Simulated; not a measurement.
# Ir (Fm-3m): ballistic conductance, part 3 of 3

Wanted: the ballistic conductance of Ir (Fm-3m) along low-index directions, as a figure of merit for narrow wires.

unnamed code; plane-wave DFT, LDA, PAW files; ballistic transport by layer matching (Landauer), zero bias.

So far. Step 6 (Current along the normal of (211)): The ballistic conductance of the lead is 2.0e15 S/m², 3.9 % over the 2.0e15 S/m² of the last finished run, no more than the error estimates, leads' steps apart, of 3.5 and 3.8 % together.

### Step 7. Sums over the Fermi surface (continued)

Squared plasma energy, xx = yy = zz against chemical potential, zero at the neutral level:

chemical potential (eV), squared plasma energy, xx = yy = zz (eV²) and a bar from the least value:
```
    -1.50        110 ########################
    -1.40        109 #######################
    -1.30        107 ######################
    -1.20        106 ######################
    -1.10        106 #####################
    -1.00        106 #####################
    -0.90        106 ######################
    -0.80        107 ######################
    -0.65        108 #######################
    -0.55        109 ########################
    -0.45        111 ########################
    -0.35        112 #########################
    -0.25        113 ##########################
    -0.15        114 ###########################
    -0.05        115 ############################
     0.00        116 ############################
     0.05        116 #############################
     0.15        117 #############################
     0.25        118 ##############################
     0.35        118 ##############################
     0.45        118 ##############################
     0.55        118 #############################
     0.65        116 ############################
     0.80        108 #######################
     0.90         99 ################
     1.00         90 ##########
     1.10         84 ######
     1.20         81 ###
     1.30         80 ##
     1.40         78 #
     1.50         76
```

The last column is rho x lambda for a spherical Fermi surface alone. Sharvin, by row:

```
   run  G per area (S/m²)  0.75 / (G per area) (Ω m²)
hkl100            2.07e15                    3.63e-16
hkl110            2.05e15                    3.66e-16
hkl111            1.95e15                    3.84e-16
hkl211            2.03e15                    3.70e-16
```

### Step 8. Current along the normal of (111), with changed settings

The run is repeated with changed settings as a check of sensitivity.

This step: plane-wave DFT, LDA, PAW files; ballistic transport by layer matching (Landauer), zero bias; changed: output.transmission.kmesh = [18, 18], output.transmission.kmesh = [18, 18].

System of this step: Ir. Symmetry: Fm-3m, No. 225, cubic system. Conventional cell: a = 3.831 Å, b = 3.831 Å, c = 3.831 Å, α = 90.00°, β = 90.00°, γ = 90.00°. Nearest to Ir lie 12 Ir at 2.71 Å. built on the (1 1 1) plane.

input.yaml reads:

```yaml
crystal:
  lattice:
    - [2.7090675001, 0.0, 0.0]
    - [-1.35453375, 2.3461212756, 0.0]
    - [0.0, 0.0, 6.635833054]
  atoms:
    - { symbol: Ir, position: [0.0, 0.0, 0.0] }
    - { symbol: Ir, position: [0.3333333333, 0.6666666667, 0.3333333333] }
    - { symbol: Ir, position: [0.6666666667, 0.3333333333, 0.6666666667] }
hamiltonian:
  xc: lda
scf:
  occupations: { method: fermi_dirac, width: 0.1 }
kpoints:
  mp_grid: { grid: [17, 17, 6] }
output:
  transmission:
    leads: [[0, 0]]
    kmesh: [18, 18]
    e_range: [-0.27, 0.27]
    de: 0.036
```

Command:

```console
> dft run input.yaml --threads 2 --pin off --max-ram 4096MiB --backend cpu --events-out ev --progress --plain --runs-dir out
```

Numbers of over 12 decimals in the logs are rounded to 6 here.

The log of the run:

```text
[...]
Crystal: 3 atoms, lattice volume = 42.176 Å³
Basis set: ecut = 420 eV, 845 PW (Γ)
Bands: 31, of which v1, the nominal top of the filled ones, is band 26 counted from 1 (25 counted from 0)
Symmetry: 36 space group operations
[...]
k-points: 180 of 1734
[...]
SCF iter   1: F=—  HF=-34990.211182 eV  |F-HF|=—  |Δ(HF+E_count)|=         —  Δρ=6.01e-3  dr2=2.54e-3  ethr=1.77e-3  ⟨swp⟩=5.1  Hψ=18923  notcnv=0
[...]
SCF iter   6: F=-34990.213609 eV  HF=-34990.213609 eV  |F-HF|=3.00e-9  |Δ(HF+E_count)|=   2.54e-8  Δρ=6.73e-6  dr2=1.01e-8  ethr=1.96e-10  ⟨swp⟩=2.0  Hψ=10037  notcnv=0
SCF 1 converged in 6 iterations: F = -34990.213609 eV  dr2 = 1.01e-8
[...]
transmission: 48 of 444 steps passed
transmission: 96 of 444 steps passed
[...]
transmission: 444 of 444 steps passed
SCF converged after 6 iterations
Free energy (F): -34990.213609 eV
[...]
Internal energy: -34990.127989 eV  (E = F + TS)
E sigma→0 (E₀):  -34990.170799 eV
Entropy (-TS):   -0.085619 eV (-28.540 meV/atom)
Fermi energy:    25.632952 eV
[...]
--- Band table (eV; the first three rows and the last of 180) ---
  k-point 0: bands = [... 22 lower, 22.1263, 22.1263, 24.4715, 24.4715, 25.4382, 25.4382, 25.4382, 25.4382, ... 1 higher]
  k-point 1: bands = [... 22 lower, 22.1206, 23.2521, 24.4309, 24.4309, 24.8735, 24.8735, 26.0065, 26.0065, ... 1 higher]
  k-point 2: bands = [... 22 lower, 22.1998, 24.3418, 24.3418, 24.3830, 24.4629, 24.4629, 26.4306, 26.4306, ... 1 higher]
  k-point 179: bands = [... 22 lower, 23.9078, 23.9078, 26.2248, 26.3849, 26.3849, 31.7904, 31.9210, 31.9210, ... 1 higher]
--- Transmission ---
  basis      : 55 plane waves across, 12 finite elements along
  points     : 37, standing for a mesh of 18 x 18
[...]
crystal 0  : Ir3, at the sites [0, 0], period 6.6358 Å: whole cells are its period
[...]
filled         : 49.8 meV under the level at which it is neutral
    channels       : 1.561728e0 a spin
[...]
slowest decay  : 0.0437 /Å at (0.3333, 0.3333)
```

Wall time 20 s (2 threads of Intel Xeon 6975P-C (Granite Rapids), shared host); peak memory 0.48 GiB; 25 s of CPU time.

Residual by cycle:

cycle, log10 residual and a bar from the least value:
```
        1       -2.6 ##############################
        2       -3.1 ###########################
        3       -5.0 #################
        4       -6.0 ###########
        5       -7.0 ######
        6       -8.0
```

The run finished with changed settings (output.transmission.kmesh = [18, 18] and output.transmission.kmesh = [18, 18]); it serves as a test.

Side by side:

```
                                quantity  this run  sound run  difference
ballistic conductance of the lead (S/m²)  1.875e15   1.954e15     -7.9e13
          lead conductance per cell (G₀)    1.5384     1.6031     -0.0647
```

### Step 9. Outcome

| Item | Value |
| --- | --- |
| Sharvin conductance along the normal of (100) | 2.1e15 S/m² |
| Sharvin conductance along the normal of (110) | 2.1e15 S/m² |
| Sharvin conductance along the normal of (111) | 2.0e15 S/m² |
| Sharvin conductance along the normal of (211) | 2.0e15 S/m² |
| DOS at the Fermi level per atom | 0.890 states/eV an atom |
| r.m.s. Fermi speed | 8.4e5 m/s |
| resistivity × relaxation time | 4.2e-22 Ω m s |

**Reading.** Ir (Fm-3m) conducts ballistically at 2.0 to 2.1×10¹⁵ S/m², above copper's free-electron value, G0 k_F²/4π = 1.14×10¹⁵ S/m² for k_F = 1.36 Å⁻¹. The mean over these directions is 2.0×10¹⁵ S/m²; for a spherical Fermi surface 3/(4 G/A) would give ρλ = 3.7×10⁻¹⁶ Ω m², and narrow wires want a small ρλ. The best direction conducts 5.7 % more than the worst; with an error estimate of up to 5.1 % on each value, that isn't resolved. This Fermi surface has several sheets, so the spherical formula is a guide alone. With the measured resistivity, 4.7 µΩ cm at 273 K (CRC Handbook of Chemistry and Physics, 84th ed., 2003, Electrical Resistivity of Pure Metals), ρτ gives a relaxation time of 9.0 fs and a mean free path near 7.5 nm. A ballistic conductance counts channels; it says nothing of how often electrons scatter. Spin-orbit coupling is left out, which matters for Ir.

[Logs are printed without paths, hosts, clocks, repeated set-up lines and the standing remarks that a program may print on its own settings, such as how far it seeks lower states.]

[Hosts, paths, dates, database ids (printed as entryN), source tags and the programs' standing remarks are cut or masked in the printed files.]
